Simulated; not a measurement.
## The substitutional impurity S_O in SiO2 (P3_121) at charge −1

Wanted: the geometry of S_O at charge −1 in SiO2 (P3_121), and the states that it brings. We take a cell of 72 host atoms with 1 O taken out and 1 S put in.

Main program and level: unnamed code; plane-wave PAW DFT, r2SCAN; relaxation and single points of a defect supercell at fixed charge in a uniform background.

### Step 1. The structure

The cell holds 72 atoms: 24 Si, 47 O and 1 S. Its edges and angles: a = 9.842 Å, b = 9.842 Å, c = 10.833 Å, α = 90.0°, β = 90.0°, γ = 120.0°. It derives from SiO2 (space group P3_121). Nearest the centre at fractional (0.293, 0.428, 0.559): S14 at 0.00 Å, Si10 at 1.61 Å, Si30 at 1.62 Å, O16 at 2.62 Å, O34 at 2.62 Å, O9 at 2.62 Å, O35 at 2.64 Å, O4 at 2.65 Å. The cell carries charge −1.

As a file:

```xyz
72
Lattice="9.8422 0.0000 0.0000 -4.9211 8.5236 0.0000 0.0000 0.0000 10.8331" Properties=species:S:1:pos:R:3 pbc="T T T"
Si    1.3066    2.2631    0.0000
Si   -1.1539    1.9987    3.6110
Si    2.3079    0.0000    1.8055
O     0.3072    1.7610    4.2497
O     0.7818    3.6474    0.6387
O    -1.0891    3.1152    2.4442
O     1.3715    1.1466    1.1668
O     3.2424    0.6144    2.9723
O     2.7678    2.5008    4.7778
Si    1.3066    2.2631    5.4165
Si   -1.1539    1.9987    9.0276
Si    2.3079    0.0000    7.2220
O     0.3072    1.7610    9.6663
S     0.7818    3.6474    6.0552
O    -1.0891    3.1152    7.8608
O     1.3715    1.1466    6.5833
O     3.2424    0.6144    8.3889
O     2.7678    2.5008   10.1944
Si   -1.1539    6.5249    0.0000
Si   -3.6145    6.2605    3.6110
Si   -0.1527    4.2618    1.8055
O    -2.1533    6.0228    4.2497
O    -1.6787    7.9092    0.6387
O    -3.5496    7.3770    2.4442
O    -1.0891    5.4084    1.1668
O     0.7818    4.8762    2.9723
O     0.3072    6.7626    4.7778
Si   -1.1539    6.5249    5.4165
Si   -3.6145    6.2605    9.0276
Si   -0.1527    4.2618    7.2220
O    -2.1533    6.0228    9.6663
O    -1.6787    7.9092    6.0552
O    -3.5496    7.3770    7.8608
O    -1.0891    5.4084    6.5833
O     0.7818    4.8762    8.3889
O     0.3072    6.7626   10.1944
Si    6.2277    2.2631    0.0000
Si    3.7672    1.9987    3.6110
Si    7.2290    0.0000    1.8055
O     5.2283    1.7610    4.2497
O     5.7029    3.6474    0.6387
O     3.8320    3.1152    2.4442
O     6.2926    1.1466    1.1668
O     8.1635    0.6144    2.9723
O     7.6889    2.5008    4.7778
Si    6.2277    2.2631    5.4165
Si    3.7672    1.9987    9.0276
Si    7.2290    0.0000    7.2220
O     5.2283    1.7610    9.6663
O     5.7029    3.6474    6.0552
O     3.8320    3.1152    7.8608
O     6.2926    1.1466    6.5833
O     8.1635    0.6144    8.3889
O     7.6889    2.5008   10.1944
Si    3.7672    6.5249    0.0000
Si    1.3066    6.2605    3.6110
Si    4.7684    4.2618    1.8055
O     2.7678    6.0228    4.2497
O     3.2424    7.9092    0.6387
O     1.3715    7.3770    2.4442
O     3.8320    5.4084    1.1668
O     5.7029    4.8762    2.9723
O     5.2283    6.7626    4.7778
Si    3.7672    6.5249    5.4165
Si    1.3066    6.2605    9.0276
Si    4.7684    4.2618    7.2220
O     2.7678    6.0228    9.6663
O     3.2424    7.9092    6.0552
O     1.3715    7.3770    7.8608
O     3.8320    5.4084    6.5833
O     5.7029    4.8762    8.3889
O     5.2283    6.7626   10.1944
```

Screening for the image-charge correction: ε∞ = (2.49, 2.49, 2.52), ε0 = (4.64, 4.64, 4.86), computed on the host (DFPT, PBEsol, on the r2SCAN cell), and a cell off the functional's own equilibrium shifts the ionic part.

The cell's shortest repeat is 9.8 Å.

The run is spin-polarised, with the moment locked to 1 μB.

### Step 2. Relaxing the atoms, r2SCAN

Each atom starts 0.05 Å or so off its site in a random direction. Forces are taken at one point at (¼, ¼, ¼). The cell holds 1 electron more than the neutral one, with a uniform background that keeps it neutral on the whole. The electron count is odd, so at least one spin is unpaired; this run locks the moment at 1 μB.

Input file qm1_M1.relax/input.yaml:

```yaml
crystal:
  lattice:
    - [4.92110207, 0.0, 0.0]
    - [-2.46055103, 4.2617994, 0.0]
    - [0.0, 0.0, 5.41653476]
  atoms:
    - { symbol: Si, position: [0.53102872, 0.53102872, 0.0] }
    - { symbol: Si, position: [0.0, 0.46897128, 0.66666667] }
    - { symbol: Si, position: [0.46897128, 0.0, 0.33333333] }
    - { symbol: O, position: [0.26903805, 0.413213, 0.78458424] }
    - { symbol: O, position: [0.586787, 0.85582505, 0.11791757] }
    - { symbol: O, position: [0.14417495, 0.73096195, 0.4512509] }
    - { symbol: O, position: [0.413213, 0.26903805, 0.21541576] }
    - { symbol: O, position: [0.73096195, 0.14417495, 0.5487491] }
    - { symbol: O, position: [0.85582505, 0.586787, 0.88208243] }
  supercell: [2, 2, 2]
  defects: [{ substitution: { at: 13, symbol: S } }]
total_charge: -1
basis:
  ecutwfc: 500
  xc_grid: 2
hamiltonian:
  xc: r2scan
  pseudopotentials: { kind: paw, paw: { folder: soft_1 } }
kpoints:
  mp_grid: { grid: [1, 1, 1], shift: [0.25, 0.25, 0.25] }
magnetization:
  spin_polarized: true
  initial_magnetization: 1
  spin_locking: { lock_magnetization: hard }
scf:
  occupations: { method: fixed }
  max_iter: 100
output:
  forces: true
  charged_corrections: { epsilon: [2.49, 2.49, 2.52], static_epsilon: [4.64, 4.64, 4.86] }
relax:
  f_tol: 0.02
  max_steps: 80
  random_displacement: { amplitude: 0.05, seed: 2831 }
checkpoint:
  write: "../qm1_M1.relax.run"
  compress: false
  write_wavefunctions: true
  write_every: 100000
```

On the command line:

```console
> dft run input.yaml --threads 4 --pin off --max-ram 7536MiB --backend cpu --events-out ev --progress --plain --runs-dir out
```

Numbers of over 12 decimals in the logs are rounded to 6 here.

The log of the run:

```text
[... repeated set-up lines and file paths are left out, and long positions are rounded to six places ...]
Warning: This run holds its total moment fixed (magnetization.spin_locking.lock_magnetization: hard) and mixes its density by anderson or broyden (scf.mixing.algorithm, typed or taken by auto). [...]
Engine: dft, aarch64-unknown-linux-gnu
Pseudopotentials: kind: paw
Pseudopotential: Si, paw, valence charge 4, recommended cutoff 500 eV (meta_gga), soft_1/Si.paw
Pseudopotential: O, paw, valence charge 6, recommended cutoff 500 eV (meta_gga), soft_1/O.paw
Pseudopotential: S, paw, valence charge 6, recommended cutoff 500 eV (meta_gga), soft_1/S.paw
Functional definition: r2SCAN
  parameter k0 = 0.174
  parameter k1 = 0.065
  parameter a1 = 4.9479
  exchange = r2scan_x(k0 = k0, k1 = k1, a1 = a1)
  correlation = r2scan_c
Crystal: 72 atoms, lattice volume = 908.797 Å³
Basis set: ecut = 500 eV, 23025 PW (Γ), exchange–correlation on 144×144×160 points (8 copies of the dense FFT grid, shifted against one another)
Bands: 265, of which v1, the nominal top of the filled ones, is band 193 counted from 1 (192 counted from 0)
Symmetry: 1 space group operations
k-points: 1
Non-local potential: Si, projectors of the file, l = 0: 2, l = 1: 2, l = 2: 1
Non-local potential: O, projectors of the file, l = 0: 2, l = 1: 2, l = 2: 1
Non-local potential: S, projectors of the file, l = 0: 2, l = 1: 2, l = 2: 1
PAW form: soft (Blöchl's): semilocal exchange-correlation on the pseudo side does not see the compensation charge
PAW frozen core: Si, regenerated for the run's functional (the file was generated under x = pbe(κ = 0.804, μ = 0.219515), c = pbe(β = 0.066725))
PAW frozen core: O, regenerated for the run's functional (the file was generated under x = pbe(κ = 0.804, μ = 0.219515), c = pbe(β = 0.066725))
PAW frozen core: S, regenerated for the run's functional (the file was generated under x = pbe(κ = 0.804, μ = 0.219515), c = pbe(β = 0.066725))
PAW one-centre angular grid: Si, 302 points (default); XC on 160 Gauss nodes
PAW one-centre angular grid: O, 302 points (default); XC on 160 Gauss nodes
PAW one-centre angular grid: S, 302 points (default); XC on 160 Gauss nodes
Initial density: superposition of atomic densities (chi_scale 0.1, normalization cell, long waves kept (reshape's long-wave potential 0.24 eV rms))
Starting moments: Σ|m| = 1 μB on 72 of 72 sites
Initial wavefunctions: pseudopotential atomic-orbital guess
Functional: x = r2scan, c = r2scan; τ floored in thin density (d = 2e-4 eV/Å³)
SCF iter   1: F=—  HF=-43063.767338 eV  |F-HF|=—  |Δ(HF+E_count)|=         —  Δρ=6.32e-2 (↑6.29e-2 ↓6.32e-2)  dr2=1.36e2  dr2_τ=4.05e0  dr2_m=1.51e-1  M=1.000 μB ∫|m|=1.036 μB  β_m=1.20  ethr=3.10e-3  ⟨swp⟩=7.0  Hψ=2062  notcnv=0  defer=138
preconditioner: auto → Resta (q_TF=auto, 2.364 Å⁻¹)  ε∞=2.9  [insulator: Δε(μ)=0.138 eV  Ē_g=15.102 eV  n_scr=212 (ndim 8)  ℏωp=20.9 eV  f_vac=0.003  ε∞_Penn≈2.9]
spin=Collinear: Resta preconditioning applied to the charge; magnetization (m = ρ↑ − ρ↓) channel mixes plain (no charge-response kernel on spin).
SCF iter   2: F=—  HF=-43038.897756 eV  |F-HF|=—  |Δ(HF+E_count)|=    2.49e1  Δρ=3.23e-2 (↑3.22e-2 ↓3.23e-2)  dr2=3.81e1  dr2_τ=3.86e-1  dr2_m=4.50e-3  M=1.000 μB ∫|m|=1.109 μB  β_m=1.20  ethr=3.10e-3  ⟨swp⟩=4.0  Hψ=959  notcnv=0  defer=139  κ⁻¹=1.0e0(r=1)
SCF iter   3: F=—  HF=-43035.758333 eV  |F-HF|=—  |Δ(HF+E_count)|=    3.14e0  Δρ=1.64e-2 (↑1.64e-2 ↓1.61e-2)  dr2=4.89e0  dr2_τ=9.38e-2  dr2_m=1.30e-1  M=1.000 μB ∫|m|=1.199 μB  β_m=1.20  ethr=3.10e-3  ⟨swp⟩=3.5  Hψ=1056  notcnv=0  defer=138  κ⁻¹=9.3e-2(r=2)
SCF iter   4: F=—  HF=-43036.596762 eV  |F-HF|=—  |Δ(HF+E_count)|=   8.38e-1  Δρ=1.14e-2 (↑1.14e-2 ↓1.14e-2)  dr2=2.27e0  dr2_τ=4.64e-2  dr2_m=5.51e-3  M=1.000 μB ∫|m|=1.065 μB  β_m=1.20  ethr=1.27e-3  ⟨swp⟩=3.0  Hψ=782  notcnv=0  defer=140  κ⁻¹=9.6e-3(r=3)
SCF iter   5: F=—  HF=-43036.843334 eV  |F-HF|=—  |Δ(HF+E_count)|=   2.47e-1  Δρ=3.60e-3 (↑3.51e-3 ↓3.60e-3)  dr2=2.41e-1  dr2_τ=4.78e-3  dr2_m=1.12e-2  M=1.000 μB ∫|m|=1.046 μB  β_m=1.20  ethr=5.90e-4  ⟨swp⟩=4.5  Hψ=709  notcnv=0  defer=141  κ⁻¹=3.5e-3(r=4)
SCF iter   6: F=—  HF=-43036.932420 eV  |F-HF|=—  |Δ(HF+E_count)|=   8.91e-2  Δρ=1.08e-3 (↑1.08e-3 ↓9.84e-4)  dr2=3.18e-2  dr2_τ=6.06e-4  dr2_m=8.66e-4  M=1.000 μB ∫|m|=1.039 μB  β_m=1.20  ethr=6.26e-5  ⟨swp⟩=3.5  Hψ=858  notcnv=0  defer=141  κ⁻¹=4.0e-4(r=5)
SCF iter   7: F=—  HF=-43036.940877 eV  |F-HF|=—  |Δ(HF+E_count)|=   8.46e-3  Δρ=6.45e-4 (↑6.35e-4 ↓6.45e-4)  dr2=1.34e-2  dr2_τ=2.52e-4  dr2_m=3.96e-5  M=1.000 μB ∫|m|=1.038 μB  β_m=1.20  ethr=8.26e-6  ⟨swp⟩=4.0  Hψ=704  notcnv=0  defer=141  κ⁻¹=7.4e-5(r=6)
SCF iter   8: F=—  HF=-43036.946065 eV  |F-HF|=—  |Δ(HF+E_count)|=   5.19e-3  Δρ=2.68e-4 (↑2.68e-4 ↓2.56e-4)  dr2=1.75e-3  dr2_τ=4.06e-5  dr2_m=7.07e-5  M=1.000 μB ∫|m|=1.038 μB  β_m=1.20  ethr=3.49e-6  ⟨swp⟩=3.5  Hψ=702  notcnv=0  defer=141  κ⁻¹=1.7e-5(r=7)
SCF iter   9: F=—  HF=-43036.947829 eV  |F-HF|=—  |Δ(HF+E_count)|=   1.76e-3  Δρ=1.68e-4 (↑1.68e-4 ↓1.62e-4)  dr2=7.54e-4  dr2_τ=1.28e-5  dr2_m=6.08e-6  M=1.000 μB ∫|m|=1.037 μB  β_m=1.20  ethr=4.54e-7  ⟨swp⟩=2.5  Hψ=826  notcnv=0  defer=141  κ⁻¹=3.4e-6(r=8)
SCF iter  10: F=—  HF=-43036.948235 eV  |F-HF|=—  |Δ(HF+E_count)|=   4.06e-4  Δρ=6.06e-5 (↑6.06e-5 ↓5.86e-5)  dr2=8.16e-5  dr2_τ=1.50e-6  dr2_m=2.52e-6  M=1.000 μB ∫|m|=1.037 μB  β_m=1.20  ethr=1.96e-7  ⟨swp⟩=2.0  Hψ=695  notcnv=0  defer=141  κ⁻¹=2.2e-6(r=8)
SCF iter  11: F=—  HF=-43036.948298 eV  |F-HF|=—  |Δ(HF+E_count)|=   6.29e-5  Δρ=2.97e-5 (↑2.94e-5 ↓2.97e-5)  dr2=2.14e-5  dr2_τ=4.09e-7  dr2_m=1.94e-7  M=1.000 μB ∫|m|=1.037 μB  β_m=1.20  ethr=2.12e-8  ⟨swp⟩=2.0  Hψ=693  notcnv=0  defer=141  κ⁻¹=5.8e-6(r=8)
SCF iter  12: F=—  HF=-43036.948308 eV  |F-HF|=—  |Δ(HF+E_count)|=   1.03e-5  Δρ=1.42e-5 (↑1.42e-5 ↓1.33e-5)  dr2=4.31e-6  dr2_τ=1.03e-7  dr2_m=9.34e-8  M=1.000 μB ∫|m|=1.037 μB  β_m=1.20  ethr=2.60e-9  ⟨swp⟩=5.5  Hψ=1602  notcnv=0  κ⁻¹=2.2e-6(r=8)
SCF iter  13: F=-43036.948310 eV  HF=-43036.948310 eV  |F-HF|=1.35e-7  |Δ(HF+E_count)|=   1.78e-6  Δρ=6.38e-6 (↑6.19e-6 ↓6.38e-6)  dr2=9.02e-7  dr2_τ=2.18e-8  dr2_m=2.05e-8  M=1.000 μB ∫|m|=1.037 μB  ethr=1.12e-9  ⟨swp⟩=3.5  Hψ=1360  notcnv=0
SCF 1 converged in 13 iterations: F = -43036.948310 eV  dr2 = 9.02e-7
  greatest PAW one-centre occupation: 0.966 electrons in one spin orbital (limit 2), on the S atom at site 13 (counted from 0), in its partial waves of l = 1
[...]
relax step   6: F+E_penalty+E_count = -43048.34732804 eV  Δ(F+E_penalty+E_count) = -1.483e-2 eV  max|allowed force component| = 2.120e-1 eV/Å  Δτ_max = 0.1044 Å  (8 SCF iters, dr2 threshold 6.78e-6 eV, accepted)
relax step   7: F+E_penalty+E_count = -43048.35055781 eV  Δ(F+E_penalty+E_count) = -3.230e-3 eV  max|allowed force component| = 1.014e-1 eV/Å  Δτ_max = 0.0399 Å  (5 SCF iters, dr2 threshold 2.45e-5 eV, accepted)
relax step   8: F+E_penalty+E_count = -43048.35156619 eV  Δ(F+E_penalty+E_count) = -1.008e-3 eV  max|allowed force component| = 1.120e-2 eV/Å  Δτ_max = 0.0089 Å  (6 SCF iters, dr2 threshold 2.35e-6 eV, accepted)
iter 1 solved again at ethr=9.52e-11 eV; its pass at ethr=3.10e-3 eV (dr2=3.66e-7 eV) is discarded
SCF iter   1: F=—  HF=-43048.351566 eV  |F-HF|=—  |Δ(HF+E_count)|=         —  Δρ=3.83e-6 (↑3.83e-6 ↓3.78e-6)  dr2=3.66e-7  dr2_τ=6.91e-9  dr2_m=2.16e-9  M=1.000 μB ∫|m|=1.031 μB  β_m=1.20  ethr=9.52e-11  ⟨swp⟩=1.0  Hψ=1206  notcnv=0  defer=140
SCF iter   2: F=—  HF=-43048.351566 eV  |F-HF|=—  |Δ(HF+E_count)|=   7.76e-8  Δρ=2.76e-6 (↑2.75e-6 ↓2.76e-6)  dr2=2.02e-7  dr2_τ=3.65e-9  dr2_m=1.35e-10  M=1.000 μB ∫|m|=1.031 μB  β_m=1.20  ethr=9.52e-11  ⟨swp⟩=2.0  Hψ=587  notcnv=0  defer=140  κ⁻¹=1.0e0(r=1)
SCF iter   3: F=—  HF=-43048.351566 eV  |F-HF|=—  |Δ(HF+E_count)|=   2.14e-7  Δρ=1.08e-6 (↑1.08e-6 ↓1.05e-6)  dr2=3.77e-8  dr2_τ=5.45e-10  dr2_m=8.42e-10  M=1.000 μB ∫|m|=1.031 μB  β_m=1.20  ethr=2.60e-11  ⟨swp⟩=3.0  Hψ=1615  notcnv=0  κ⁻¹=5.8e-2(r=2)
SCF iter   4: F=-43048.351566 eV  HF=-43048.351566 eV  |F-HF|=1.55e-8  |Δ(HF+E_count)|=   1.54e-8  Δρ=5.04e-7 (↑4.82e-7 ↓5.04e-7)  dr2=1.05e-8  dr2_τ=7.15e-11  dr2_m=3.61e-10  M=1.000 μB ∫|m|=1.031 μB  ethr=9.79e-12  ⟨swp⟩=3.5  Hψ=1215  notcnv=0
SCF 9 converged in 4 iterations: F = -43048.351566 eV  dr2 = 1.05e-8
relax step   9: F+E_penalty+E_count = -43048.35156628 eV  Δ(F+E_penalty+E_count) = -8.957e-8 eV  max|allowed force component| = 1.132e-2 eV/Å  Δτ_max = 0.0000 Å  (4 SCF iters, accepted)
NSCF: frozen V_eff on 1 k-points
the band table was solved once a step of the walk had ended and its energy, with any forces and stress, was formed, with the checks that follow a solve (2904 applications of the Hamiltonian). They found nothing against the state; [...]
iter 1 solved again at ethr=2.72e-12 eV; its pass at ethr=3.10e-3 eV (dr2=1.05e-8 eV) is discarded
SCF iter   1: F=—  HF=-43048.351566 eV  |F-HF|=—  |Δ(HF+E_count)|=         —  Δρ=5.04e-7 (↑4.82e-7 ↓5.04e-7)  dr2=1.05e-8  dr2_τ=7.16e-11  dr2_m=3.61e-10  M=1.000 μB ∫|m|=1.031 μB  β_m=1.20  ethr=2.72e-12  ⟨swp⟩=2.5  Hψ=1858  notcnv=0
SCF iter   2: F=-43048.351566 eV  HF=-43048.351566 eV  |F-HF|=1.73e-9  |Δ(HF+E_count)|=   1.44e-8  Δρ=3.39e-7 (↑3.39e-7 ↓3.31e-7)  dr2=6.09e-9  dr2_τ=3.34e-11  dr2_m=3.18e-11  M=1.000 μB ∫|m|=1.031 μB  ethr=2.72e-12  ⟨swp⟩=3.0  Hψ=925  notcnv=0
SCF 10 converged in 2 iterations: F = -43048.351566 eV  dr2 = 6.09e-9
NSCF: frozen V_eff on 1 k-points
the band table was solved once a step of the walk had ended and its energy, with any forces and stress, was formed, with the checks that follow a solve (1864 applications of the Hamiltonian). They found nothing against the state; [...]
SCF converged after 2 iterations
Stability not checked: this state was not tested for a lower state beside it, because the mixer in use, unlike msr1, does not test its closes by its own steps (another_mixer; see scf.mixing.algorithm and scf.lower_state_search)
Magnetization: 1.0000 μB (193.0000 up, 192.0000 down)
Absolute magnetization: 1.0311 μB (∫|ρ↑−ρ↓|, with the PAW one-centre terms)
Spin contamination: 0.0001 ħ² per cell (⟨S²⟩ above its minimum at these occupations)
Per-site moments (μB) at R_I (Å): [(0.00211774, 0.665418), (0.00182449, 0.663203), (0.00138657, 0.663350), [... 69 left out ...]
Free energy (F): -43048.351566 eV
Harris-Foulkes:  -43048.351566 eV  (|F-HF|=1.73e-9)
Internal energy: -43048.351566 eV  (E = F + TS)
E sigma→0 (E₀):  -43048.351566 eV
Fermi energy:    9.538495 (↑ 9.538495, ↓ 3.523456) eV
--- Per-component energies (eV) ---
  E_band       = -1855.621569
  E_kinetic    = 9353.927058
  E_local      = -23012.634567  (includes V_loc(G=0)·N_el)
  E_nonlocal   = 2975.471005
  E_hartree    = 8450.368608
  E_xc         = -4746.264373
  E_vxc        = -6225.594974  (∫ρ·V_xc dr)
  E_paw        = -20855.906418  (= ΣΔE_a)
  E_vpaw       = -2234.198618  (= ΣTr[D̂ρ^β])
  E_aug_tail   = 0.013278  (compensation charges beyond the density's cutoff)
  E_vtau       = 386.657797  (kinetic-family band-sum trace: ∫τ·v_τ [+ j·A + Jᵃ·Aᵃ] dr)
  E_ewald      = -15209.880762
  E_core_change = -3.445394  (= ΣΔE_core)
  E_smearing   = -0.000000  (= −TS)
  E_closure    = 0.000000  (closes the sum)
  E_deformation_potential = -11.996587  (in the stress; not in F)
  Σ components = -43048.351566   (vs F -43048.351566, Δ=0.00e0)
--- Forces (eV/Å), atoms counted from 1 ---
  atom   1  Si     0.00010703    -0.00195387    -0.00149458
  atom   2  Si    -0.00219191    -0.00234389    -0.00208129
  [... 1 atom left out ...]
  atom   4  O      0.00299299     0.00326940     0.00306110
  [... 4 atoms left out ...]
  atom   9  O     -0.00374550    -0.00689592     0.00190969
  atom  10  Si     0.00524671    -0.01009746     0.00171530
  [... 3 atoms left out ...]
  atom  14  S      0.00532681     0.00037531    -0.00638386
  atom  15  O      0.00173053     0.00744725    -0.00220803
  atom  16  O     -0.00046345     0.00375318    -0.00420599
  [... 9 atoms left out ...]
  atom  26  O     -0.00111919     0.00327622     0.00021511
  [... 3 atoms left out ...]
  atom  30  Si    -0.01013689    -0.00637071     0.01131678
  [... 3 atoms left out ...]
  atom  34  O     -0.00145149    -0.00315567     0.00291974
  atom  35  O     -0.00220400    -0.00208477     0.00265389
  [... 37 atoms left out ...]
  max |Σ_I F_I| component: 1.84e-3 eV/Å
--- Charged-cell corrections in eV (Makov–Payne, q = -1.000 e, ε = [4.640, 4.640, 4.860]) ---
  F (periodic)     = -43048.351566  (uncorrected; the corrections below are reported, never added to it)
  E_corr1          = +0.447975  (monopole, q²α_M/2ε̄L, of the cell on which ε is isotropic)
  F Makov-Payne    = -43047.903592  (F + E_corr1; no measured alignment; for a localised charge, not one spread in a band: unchecked)
  no potential alignment in this run, which stands beside a crystal: run the host's input off dft write-host-input, and read the two finished runs by dft place-levels (neither reads a slab, a wire or a sheet, whose cell leaves a vacuum)
--- Band table (eV) ---
  k-point 0 ↑: bands = ["-18.0464", "-17.9106", "-17.8717", "-17.8218", [... 257 left out ...] "14.9438", "14.9925", "15.0177", "15.0765"]
  k-point 0 ↓: bands = ["-18.0312", "-17.8955", "-17.8562", "-17.8070", [... 257 left out ...] "14.9969", "15.0471", "15.0719", "15.1296"]
--- Relaxed structure (9 steps of the walk, 9 accepted, 0 SCFs on fresh bases) ---
  F+E_penalty+E_count = -43048.35156628 eV   max|allowed force component| = 1.132e-2 eV/Å
  atoms:
    - { symbol: Si, position: [0.265546, 0.271295, 0.000451] }
    - { symbol: Si, position: [0.004653, 0.234066, 0.332969] }
    [... 1 atom left out ...]
    - { symbol: O, position: [0.133580, 0.193665, 0.387075] }
    [... 4 atoms left out ...]
    - { symbol: O, position: [0.417166, 0.245105, 0.441629] }
    - { symbol: Si, position: [0.263243, 0.242859, 0.494566] }
    [... 3 atoms left out ...]
    - { symbol: S, position: [0.361685, 0.475462, 0.546355] }
    - { symbol: O, position: [0.064718, 0.359137, 0.721655] }
    - { symbol: O, position: [0.190711, 0.124630, 0.610362] }
    [... 9 atoms left out ...]
    - { symbol: O, position: [0.375068, 0.581512, 0.270433] }
    [... 3 atoms left out ...]
    - { symbol: Si, position: [0.225972, 0.509594, 0.677379] }
    [... 3 atoms left out ...]
    - { symbol: O, position: [0.195137, 0.641302, 0.614837] }
    - { symbol: O, position: [0.341773, 0.579290, 0.795382] }
    [... 37 atoms left out ...]
```

Wall time 5 min (4 threads of Arm Neoverse V2, shared host); peak memory 3.6 GiB.

The steps of the relaxation:

| step | energy less that of the first step (eV) | largest force component (eV/Å) |
| --- | --- | --- |
| 1 | 0.0000 | 21.1246 |
| 2 | -8.5619 | 4.3810 |
| 3 | -10.7425 | 1.3282 |
| 4 | -11.2986 | 0.3812 |
| 5 | -11.3842 | 0.2868 |
| 6 | -11.3990 | 0.2120 |
| 7 | -11.4022 | 0.1014 |
| 8 | -11.4033 | 0.0112 |
| 9 | -11.4033 | 0.0113 |

The atoms that moved most (Å, from the sites as typed, ahead of the random displacement, the mean shift of all atoms taken out):

| atom | dx | dy | dz | length |
| --- | --- | --- | --- | --- |
| S14 | 0.442 | 0.406 | -0.139 | 0.616 |
| O9 | 0.135 | -0.411 | 0.004 | 0.433 |
| O35 | -0.265 | 0.062 | 0.225 | 0.353 |
| O8 | 0.188 | -0.096 | -0.188 | 0.282 |
| O23 | -0.179 | 0.008 | -0.161 | 0.241 |
| Si10 | 0.093 | -0.192 | -0.062 | 0.222 |
| Si38 | 0.140 | -0.146 | -0.063 | 0.212 |
| O40 | 0.160 | -0.095 | -0.090 | 0.207 |

The largest force component ends at 0.0113 eV/Å, within the tolerance of 0.02 eV/Å. The energy fell by 11.40 eV, counted from the randomly displaced start.

Neighbours of S14 at the end:

| atom | distance (Å) |
| --- | --- |
| Si10 | 2.068 |
| Si30 | 2.088 |
| O9 | 2.822 |
| O35 | 2.926 |
| O34 | 2.929 |
| O16 | 3.070 |
| O4 | 3.079 |
| O27 | 3.089 |
| O58 | 3.094 |
| O70 | 3.097 |
| O26 | 3.147 |

[end of part 1 of 2]

[Logs are printed without paths, hosts, clocks, repeated set-up lines and the standing remarks that a program may print on its own settings, such as how far it seeks lower states.]

[Hosts, paths, dates, database ids (printed as entryN), source tags and the programs' standing remarks are cut or masked in the printed files.]

[A defect's name tells the site on which it was built; relaxed atoms can leave that site.]

[For some hosts the program warned that the k-mesh of the response run may be too coarse for force constants and the static dielectric constant; such warnings are not shown here.]
